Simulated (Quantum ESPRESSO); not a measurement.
The Mg K edge of atom 2 in MgSe (F-43m), with 4 Se at 2.57 Å (tetrahedral, site symmetry -43m), was computed in 2 ways: full core hole (charged cell) and no core hole. Program and functional: Quantum ESPRESSO XSpectra, PBEsol, Lorentzian half width 0.3 eV up to 4 eV, rising linearly to 2.5 eV at 25 eV; cells of 2 and 8 atoms (the run without a hole in the smaller).

Each run is counted from its own lowest empty level or Fermi level and scaled to a mean of 1 over its first 20 eV. (XSpectra's own axis starts at xe0, in the gap; it has been shifted.)

```tsv
E (eV)	run 1	run 2
-2.0	0.03	0.03
-1.4	0.04	0.03
-0.8	0.06	0.04
-0.2	0.08	0.05
0.4	0.13	0.08
1.0	0.34	0.18
1.6	0.60	0.40
2.2	1.31	0.54
2.8	1.41	0.52
3.4	1.40	0.69
4.0	1.84	0.92
4.6	2.13	1.34
5.2	1.53	1.47
5.8	1.03	1.23
6.4	0.96	1.10
7.0	1.01	1.04
7.6	0.98	1.15
8.2	0.96	1.18
8.8	0.92	1.10
9.4	0.91	1.02
10.0	0.94	0.98
10.6	0.99	1.03
11.2	1.02	1.18
11.8	1.01	1.30
12.4	0.99	1.26
13.0	0.94	1.15
13.6	0.88	1.08
14.2	0.85	1.08
14.8	0.87	1.11
15.4	0.89	1.13
16.0	0.91	1.13
16.6	0.92	1.12
17.2	0.91	1.12
17.8	0.90	1.13
18.4	0.89	1.13
19.0	0.89	1.13
19.6	0.88	1.11
20.2	0.86	1.09
20.8	0.85	1.07
21.4	0.85	1.07
22.0	0.85	1.07
22.6	0.85	1.06
23.2	0.84	1.05
23.8	0.83	1.03
24.4	0.82	1.01
25.0	0.81	1.00
25.6	0.81	0.99
26.2	0.82	0.98
26.8	0.83	0.98
27.4	0.84	0.98
28.0	0.85	1.00
28.6	0.87	1.01
29.2	0.88	1.03
29.8	0.89	1.05
30.4	0.89	1.07
31.0	0.89	1.07
31.6	0.89	1.06
```

Which run is which?

Run 1: full core hole (charged cell) (area from −2 to 6 eV 7.1, main maxima 2.5 eV (1.58), 3.1 eV (1.49), 4.7 eV (2.18) and 11.1 eV (1.02)). Run 2: no core hole (area from −2 to 6 eV 4.4, main maxima 2.5 eV (0.57), 4.9 eV (1.53), 8.0 eV (1.19), 12.0 eV (1.30) and 18.4 eV (1.13)). With each curve scaled to its own mean, the area from −2 to 6 eV with the hole is 7.1 against 4.4, and the centre of weight from −1 to 20 eV moves by -1.5 eV: the hole pulls the absorber's empty states down.

Measured cost of this study's runs, whether or not they are used above (PBEsol, MgSe, cutoff 40 Ry), on shared hosts:

| program | run | atoms | k-mesh | core hole | hardware | wall time |
| --- | --- | --- | --- | --- | --- | --- |
| Quantum ESPRESSO's pw.x | SCF | 2 | 8×8×8 | – | 4 MPI ranks of Intel Xeon Platinum 8488C (Sapphire Rapids) | 3.7 s |
| Quantum ESPRESSO's xspectra.x | a stored spectrum broadened anew | 2 | 7×7×7 | – | 1 thread of Intel Xeon Platinum 8488C (Sapphire Rapids) | 5.5 s |
| Quantum ESPRESSO's pw.x | SCF | 8 | 3×3×3 | FCH | 4 MPI ranks of Intel Xeon Platinum 8488C (Sapphire Rapids) | 9.7 s |
| Quantum ESPRESSO's xspectra.x | a stored spectrum broadened anew | 8 | 4×4×4 | FCH | 1 thread of Intel Xeon Platinum 8488C (Sapphire Rapids) | 1.5 s |

Each time is that of one step. Some steps read the files of earlier runs, which need not all be listed here.

[Banner, clock and machine lines of the logs are left out without a mark of their own.]

[Logs are printed without paths, hosts, clocks, repeated set-up lines and the standing remarks that a program may print on its own settings, such as how far it seeks lower states.]

[Hosts, paths, dates, database ids (printed as entryN), source tags and the programs' standing remarks are cut or masked in the printed files.]

[Lists of maxima count a maximum above −3 eV only where it reaches 4 % of the highest in the window and stands out from its surroundings by 2 % of it (1.5 % where it reaches 55 %); shoulders and weaker maxima are passed over, and of the rest the first, up to two pre-edge ones and the few strongest are named.]

[This study's Quantum ESPRESSO runs used version 7.5.]
